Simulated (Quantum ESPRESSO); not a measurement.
**Carriers in SnO2**

Aim: where do the bands of SnO2 have their extrema, how heavy are electrons and holes, and what Seebeck coefficient follows?

Calculated with Quantum ESPRESSO 7.5; DFT PBEsol, scalar-relativistic, plane waves, GBRV ultrasoft pseudopotentials.

**1. Starting point**

Symmetry: Fd-3m, No. 227, cubic system. The conventional cell has a = 9.047 Å, b = 9.047 Å, c = 9.047 Å, α = 90.00°, β = 90.00°, γ = 90.00°. Sn has 6 O at 2.13 Å nearest. O has 3 Sn at 2.13 Å nearest. Farther neighbours and most contacts between anions are not listed.

**2. A first look on a coarse mesh**

A cheap first run: it tells metal from semiconductor and sets the mesh and the occupations of what follows.

File probe.in:

```
&CONTROL
  calculation = 'scf'
  prefix      = 'x'
  outdir      = './tmp'
  pseudo_dir  = './pseudo'
  tprnfor     = .true.
  tstress     = .true.
  verbosity   = 'high'
/
&SYSTEM
  ibrav       = 0
  nat         = 12
  ntyp        = 2
  ecutwfc     = 45.0
  ecutrho     = 270.0
  occupations = 'smearing'
  smearing    = 'gaussian'
  degauss     = 0.01
/
&ELECTRONS
  conv_thr         = 1.0d-07
  mixing_beta      = 0.7
  electron_maxstep = 100
/
ATOMIC_SPECIES
 Sn    118.7100  Sn.upf
 O      15.9990  O.upf
CELL_PARAMETERS angstrom
     0.000000000    4.523470000    4.523470000
     4.523470000    0.000000000    4.523470000
     4.523470000    4.523470000    0.000000000
ATOMIC_POSITIONS crystal
 Sn     0.125000000   0.125000000   0.625000000
 Sn     0.625000000   0.125000000   0.125000000
 Sn     0.125000000   0.625000000   0.125000000
 Sn     0.125000000   0.125000000   0.125000000
 O      0.890756000   0.890756000   0.890756000
 O      0.890756000   0.327732000   0.890756000
 O      0.890756000   0.890756000   0.327732000
 O      0.327732000   0.890756000   0.890756000
 O      0.922268000   0.359244000   0.359244000
 O      0.359244000   0.359244000   0.922268000
 O      0.359244000   0.922268000   0.359244000
 O      0.359244000   0.359244000   0.359244000
K_POINTS automatic
 4 4 4 0 0 0
```

Run with:

```sh
> OMP_NUM_THREADS=1 mpirun -n 4 pw.x -nk 4 -in probe.in > probe.out
```

Log:

```text
Program PWSCF v.7.5

     This program is part of the open-source Quantum ESPRESSO suite
     for quantum simulation of materials; please cite
         "P. Giannozzi et al., J. Phys.:Condens. Matter 21 395502 (2009);
         "P. Giannozzi et al., J. Phys.:Condens. Matter 29 465901 (2017);
         "P. Giannozzi et al., J. Chem. Phys. 152 154105 (2020);
     in publications or presentations arising from this work. More details at

     Message from routine setup:
     using ibrav=0 with symmetry is DISCOURAGED, use correct ibrav instead

     G-vector sticks info
     --------------------
     sticks:   dense  smooth     PW     G-vecs:    dense   smooth      PW
     Sum        2713    1813    511                93585    51109    7631

     Using Slab Decomposition

     bravais-lattice index     =            0
     lattice parameter (alat)  =      12.0889  a.u.
     unit-cell volume          =    1249.2281 (a.u.)^3
     number of atoms/cell      =           12
     number of atomic types    =            2
     number of electrons       =       104.00
     number of Kohn-Sham states=           62
     kinetic-energy cutoff     =      45.0000  Ry
     charge density cutoff     =     270.0000  Ry
     scf convergence threshold =      1.0E-07
     mixing beta               =       0.7000
     number of iterations used =            8  plain     mixing
     Exchange-correlation= SLA  PW   PSX  PSC
                           (   1   4  10   8   0   0   0)

     celldm(1)=  12.088866  celldm(2)=   0.000000  celldm(3)=   0.000000
     celldm(4)=   0.000000  celldm(5)=   0.000000  celldm(6)=   0.000000

     crystal axes: (cart. coord. in units of alat)
               a(1) = (   0.000000   0.707107   0.707107 )
               a(2) = (   0.707107   0.000000   0.707107 )
               a(3) = (   0.707107   0.707107   0.000000 )

     reciprocal axes: (cart. coord. in units 2 pi/alat)
               b(1) = ( -0.707107  0.707107  0.707107 )
               b(2) = (  0.707107 -0.707107  0.707107 )
               b(3) = (  0.707107  0.707107 -0.707107 )

     PseudoPot. # 1 for Sn read from file:
     ./pseudo/Sn.upf
     Pseudo is Ultrasoft + core correction, Zval = 14.0
     Using radial grid of  891 points,  6 beta functions with:
                l(1) =   0
                l(2) =   0
                l(3) =   1
                l(4) =   1
                l(5) =   2
                l(6) =   2
     Q(r) pseudized with  8 coefficients,  rinner =    1.350   1.350   1.350
                                                       1.350   1.350

     PseudoPot. # 2 for O  read from file:
     ./pseudo/O.upf
     Pseudo is Ultrasoft + core correction, Zval =  6.0
     Using radial grid of  737 points,  5 beta functions with:
                l(1) =   0
                l(2) =   0
                l(3) =   1
                l(4) =   1
                l(5) =   2
     Q(r) pseudized with  8 coefficients,  rinner =    0.900   0.900   0.900
                                                       0.900   0.900

     atomic species   valence    mass     pseudopotential
     Sn               14.00   118.71000     Sn( 1.00)
     O                 6.00    15.99900     O ( 1.00)

     48 Sym. Ops., with inversion, found (24 have fractional translation)

                                    s                        frac. trans.

      isym =  1     identity

 cryst.   s( 1) = (     1          0          0      )
                  (     0          1          0      )
                  (     0          0          1      )

 cart.    s( 1) = (  1.0000000 -0.0000000  0.0000000 )
                  ( -0.0000000  1.0000000  0.0000000 )
                  ( -0.0000000  0.0000000  1.0000000 )

      isym =  2     180 deg rotation - cart. axis [0,0,1]

 cryst.   s( 2) = (     0          1         -1      )
                  (     1          0         -1      )
                  (     0          0         -1      )

 cart.    s( 2) = ( -1.0000000  0.0000000  0.0000000 )
                  (  0.0000000 -1.0000000  0.0000000 )
                  (  0.0000000 -0.0000000  1.0000000 )

      isym =  3     180 deg rotation - cart. axis [0,1,0]

 cryst.   s( 3) = (     0         -1          1      )
                  (     0         -1          0      )
                  (     1         -1          0      )

 cart.    s( 3) = ( -1.0000000 -0.0000000 -0.0000000 )
                  (  0.0000000  1.0000000 -0.0000000 )
                  (  0.0000000  0.0000000 -1.0000000 )

      isym =  4     180 deg rotation - cart. axis [1,0,0]

 cryst.   s( 4) = (    -1          0          0      )
                  (    -1          0          1      )
                  (    -1          1          0      )

 cart.    s( 4) = (  1.0000000  0.0000000 -0.0000000 )
                  ( -0.0000000 -1.0000000 -0.0000000 )
                  ( -0.0000000 -0.0000000 -1.0000000 )

      isym =  5     180 deg rotation - cart. axis [1,1,0]

 cryst.   s( 5) = (    -1          0          1      )    f =( -0.2500000 )
                  (     0         -1          1      )       ( -0.2500000 )
                  (     0          0          1      )       ( -0.2500000 )

 cart.    s( 5) = ( -0.0000000  1.0000000 -0.0000000 )    f =( -0.3535534 )
                  (  1.0000000 -0.0000000 -0.0000000 )       ( -0.3535534 )
                  (  0.0000000 -0.0000000 -1.0000000 )       ( -0.3535534 )

      isym =  6     180 deg rotation - cart. axis [1,-1,0]

 cryst.   s( 6) = (     0         -1          0      )    f =( -0.2500000 )
                  (    -1          0          0      )       ( -0.2500000 )
                  (     0          0         -1      )       ( -0.2500000 )

 cart.    s( 6) = (  0.0000000 -1.0000000 -0.0000000 )    f =( -0.3535534 )
                  ( -1.0000000  0.0000000 -0.0000000 )       ( -0.3535534 )
                  ( -0.0000000  0.0000000 -1.0000000 )       ( -0.3535534 )

      isym =  7      90 deg rotation - cart. axis [0,0,-1]

 cryst.   s( 7) = (     0          1          0      )    f =( -0.2500000 )
                  (     0          1         -1      )       ( -0.2500000 )
                  (    -1          1          0      )       ( -0.2500000 )

 cart.    s( 7) = (  0.0000000  1.0000000  0.0000000 )    f =( -0.3535534 )
                  ( -1.0000000 -0.0000000  0.0000000 )       ( -0.3535534 )
                  ( -0.0000000 -0.0000000  1.0000000 )       ( -0.3535534 )

      isym =  8      90 deg rotation - cart. axis [0,0,1]

 cryst.   s( 8) = (     1          0         -1      )    f =( -0.2500000 )
[...]
-14.6308 -14.6183 -14.6183 -14.6145 -14.5814 -14.5814 -14.4938 -14.4694
[...]
10.9210  11.5699  11.5699  14.0213  14.9556  14.9557

     occupation numbers
[...]
0.0000   0.0000   0.0000   0.0000   0.0000   0.0000

          k =-0.3536-0.3536 0.3536 (  6394 PWs)   bands (ev):

[...]
11.0356  12.6200  12.6200  13.9213  13.9213  14.6575

     occupation numbers
[...]
0.0000   0.0000   0.0000   0.0000   0.0000   0.0000

          k = 0.3536 0.0000 0.0000 (  6374 PWs)   bands (ev):

[...]
11.4671  11.4671  11.5925  14.0110  14.7776  15.3080

     occupation numbers
[...]
0.0000   0.0000   0.0000   0.0000   0.0000   0.0000

          k =-0.1768-0.5303 0.5303 (  6359 PWs)   bands (ev):

[...]
11.5474  12.4691  12.6785  13.7378  14.1867  14.5761

     occupation numbers
[...]
0.0000   0.0000   0.0000   0.0000   0.0000   0.0000

          k = 0.0000-0.3536 0.3536 (  6375 PWs)   bands (ev):

[...]
11.3598  11.9448  12.6356  14.0161  14.3246  14.5097

     occupation numbers
[...]
0.0000   0.0000   0.0000   0.0000   0.0000   0.0000

          k =-0.7071 0.0000 0.0000 (  6386 PWs)   bands (ev):

[...]
12.3003  12.3003  13.0283  13.0284  14.5970  14.5972

     occupation numbers
[...]
0.0000   0.0000   0.0000   0.0000   0.0000   0.0000

          k =-0.7071 0.3536 0.0000 (  6352 PWs)   bands (ev):

[...]
4.7493   4.7493   4.9313   4.9313   9.4469   9.4469  10.6830  10.6830
    12.2047  12.2047  13.3898  13.3898  14.1267  14.1267

     occupation numbers
     1.0000   1.0000   1.0000   1.0000   1.0000   1.0000   1.0000   1.0000
     1.0000   1.0000   1.0000   1.0000   1.0000   1.0000   1.0000   1.0000
     1.0000   1.0000   1.0000   1.0000   1.0000   1.0000   1.0000   1.0000
     1.0000   1.0000   1.0000   1.0000   1.0000   1.0000   1.0000   1.0000
     1.0000   1.0000   1.0000   1.0000   1.0000   1.0000   1.0000   1.0000
     1.0000   1.0000   1.0000   1.0000   1.0000   1.0000   1.0000   1.0000
     1.0000   1.0000   1.0000   1.0000   0.0000   0.0000   0.0000   0.0000
     0.0000   0.0000   0.0000   0.0000   0.0000   0.0000

     the Fermi energy is     6.2445 ev

!    total energy              =    -893.62046098 Ry
     estimated scf accuracy    <       0.00000010 Ry
     smearing contrib. (-TS)   =      -0.00000000 Ry
     internal energy E=F+TS    =    -893.62046098 Ry

     The total energy is F=E-TS. E is the sum of the following terms:
     one-electron contribution =    -506.50454833 Ry
     hartree contribution      =     319.44755022 Ry
     xc contribution           =    -228.27112437 Ry
     ewald contribution        =    -478.29233850 Ry

     convergence has been achieved in   7 iterations

     Forces acting on atoms (cartesian axes, Ry/au):

     atom    1 type  1   force =     0.00000000   -0.00000000   -0.00000000
     atom    2 type  1   force =     0.00000000    0.00000000    0.00000000
     atom    3 type  1   force =    -0.00000000   -0.00000000    0.00000000
     atom    4 type  1   force =    -0.00000000    0.00000000    0.00000000
     atom    5 type  2   force =     0.00745405    0.00745405    0.00745405
     atom    6 type  2   force =    -0.00745405    0.00745405   -0.00745405
     atom    7 type  2   force =    -0.00745405   -0.00745405    0.00745405
     atom    8 type  2   force =     0.00745405   -0.00745405   -0.00745405
     atom    9 type  2   force =    -0.00745405    0.00745405    0.00745405
     atom   10 type  2   force =     0.00745405    0.00745405   -0.00745405
     atom   11 type  2   force =     0.00745405   -0.00745405    0.00745405
     atom   12 type  2   force =    -0.00745405   -0.00745405   -0.00745405
     The non-local contrib.  to forces
     atom    1 type  1   force =    -0.00000000   -0.00000000    0.00000000
     atom    2 type  1   force =     0.00000000   -0.00000000   -0.00000000
     atom    3 type  1   force =    -0.00000000    0.00000000    0.00000000
     atom    4 type  1   force =     0.00000000   -0.00000000   -0.00000000
[...]
The ionic contribution  to forces
[...]
The local contribution  to forces
[...]
The core correction contribution to forces
[...]
The Hubbard contrib.    to forces
[...]
The SCF correction term to forces
[...]
atom    5 type  2   force =    -0.00006152   -0.00006152   -0.00006152
     atom    6 type  2   force =     0.00006152   -0.00006152    0.00006152
     atom    7 type  2   force =     0.00006152    0.00006152   -0.00006152
     atom    8 type  2   force =    -0.00006152    0.00006152    0.00006152
     atom    9 type  2   force =     0.00006152   -0.00006152   -0.00006152
     atom   10 type  2   force =    -0.00006152   -0.00006152    0.00006152
     atom   11 type  2   force =    -0.00006152    0.00006152   -0.00006152
     atom   12 type  2   force =     0.00006152    0.00006152    0.00006152

     Total force =     0.036517     Total SCF correction =     0.000301

     Computing stress (Cartesian axis) and pressure

          total   stress  (Ry/bohr**3)                   (kbar)     P=      -53.06
  -0.00036068   0.00000000   0.00000000          -53.06        0.00        0.00
   0.00000000  -0.00036068  -0.00000000            0.00      -53.06       -0.00
   0.00000000  -0.00000000  -0.00036068            0.00       -0.00      -53.06

     kinetic stress (kbar)  13929.69      0.00      0.00
                                0.00  13929.69      0.00
                                0.00      0.00  13929.69

     local   stress (kbar)  -8898.29      0.00      0.00
                                0.00  -8898.29      0.00
                                0.00      0.00  -8898.29

     nonloc. stress (kbar)   7023.34     -0.00      0.00
                               -0.00   7023.34      0.00
                                0.00      0.00   7023.34

     hartree stress (kbar)  12539.04     -0.00     -0.00
                               -0.00  12539.04     -0.00
                               -0.00     -0.00  12539.04

     exc-cor stress (kbar)   5660.52     -0.00      0.00
                               -0.00   5660.52      0.00
                                0.00      0.00   5660.52

     corecor stress (kbar) -11533.29     -0.00     -0.00
                               -0.00 -11533.29     -0.00
                               -0.00     -0.00 -11533.29

     ewald   stress (kbar) -18774.06      0.00      0.00
                                0.00 -18774.06      0.00
                                0.00      0.00 -18774.06

     hubbard stress (kbar)      0.00      0.00      0.00
                                0.00      0.00      0.00
                                0.00      0.00      0.00

     DFT-D   stress (kbar)      0.00      0.00      0.00
[...]
XDM     stress (kbar)      0.00      0.00      0.00
[...]
dft-nl  stress (kbar)      0.00      0.00      0.00
                                0.00      0.00      0.00
                                0.00      0.00      0.00

     TS-vdW  stress (kbar)      0.00      0.00      0.00
                                0.00      0.00      0.00
                                0.00      0.00      0.00

     MDB     stress (kbar)      0.00      0.00      0.00
                                0.00      0.00      0.00
                                0.00      0.00      0.00

     3D-RISM stress (kbar)      0.00      0.00      0.00
                                0.00      0.00      0.00
                                0.00      0.00      0.00

     Writing all to output data dir ./tmp/x.save/ :
     XML data file, charge density, pseudopotentials, collected wavefunctions

   JOB DONE.
```

The job ended after 22 s (4 MPI ranks of Arm Neoverse V2, shared host; peak memory 0.21 GiB; 86 s of CPU time).

Numbers from this step:

```yaml
free_energy: -12158.3258 eV
energy_per_atom: -1013.1938 eV
volume_per_atom: 15.43 Å³
pressure: -5.306 GPa
gap_on_the_ground_state_mesh: 1.778 eV
```

Force by atom:

| atom | x (eV/Å) | y (eV/Å) | z (eV/Å) | size |
| --- | --- | --- | --- | --- |
| Sn1 | 0.000 | 0.000 | 0.000 | 0.000 |
| Sn2 | 0.000 | 0.000 | 0.000 | 0.000 |
| Sn3 | 0.000 | 0.000 | 0.000 | 0.000 |
| Sn4 | 0.000 | 0.000 | 0.000 | 0.000 |
| O5 | 0.192 | 0.192 | 0.192 | 0.332 |
| O6 | -0.192 | 0.192 | -0.192 | 0.332 |
| O7 | -0.192 | -0.192 | 0.192 | 0.332 |
| O8 | 0.192 | -0.192 | -0.192 | 0.332 |
| O9 | -0.192 | 0.192 | 0.192 | 0.332 |
| O10 | 0.192 | 0.192 | -0.192 | 0.332 |
| O11 | 0.192 | -0.192 | 0.192 | 0.332 |
| O12 | -0.192 | -0.192 | -0.192 | 0.332 |

The cell starts stretched (-5.3 GPa), and the mesh shows a gap of 1.78 eV.

(Continued in part 2 of 7.)

[Launcher and loader lines and one remark on files are left out of these logs.]

[Logs are printed without paths, hosts, clocks, repeated set-up lines and the standing remarks that a program may print on its own settings, such as how far it seeks lower states.]

[Hosts, paths, dates, database ids (printed as entryN), source tags and the programs' standing remarks are cut or masked in the printed files.]
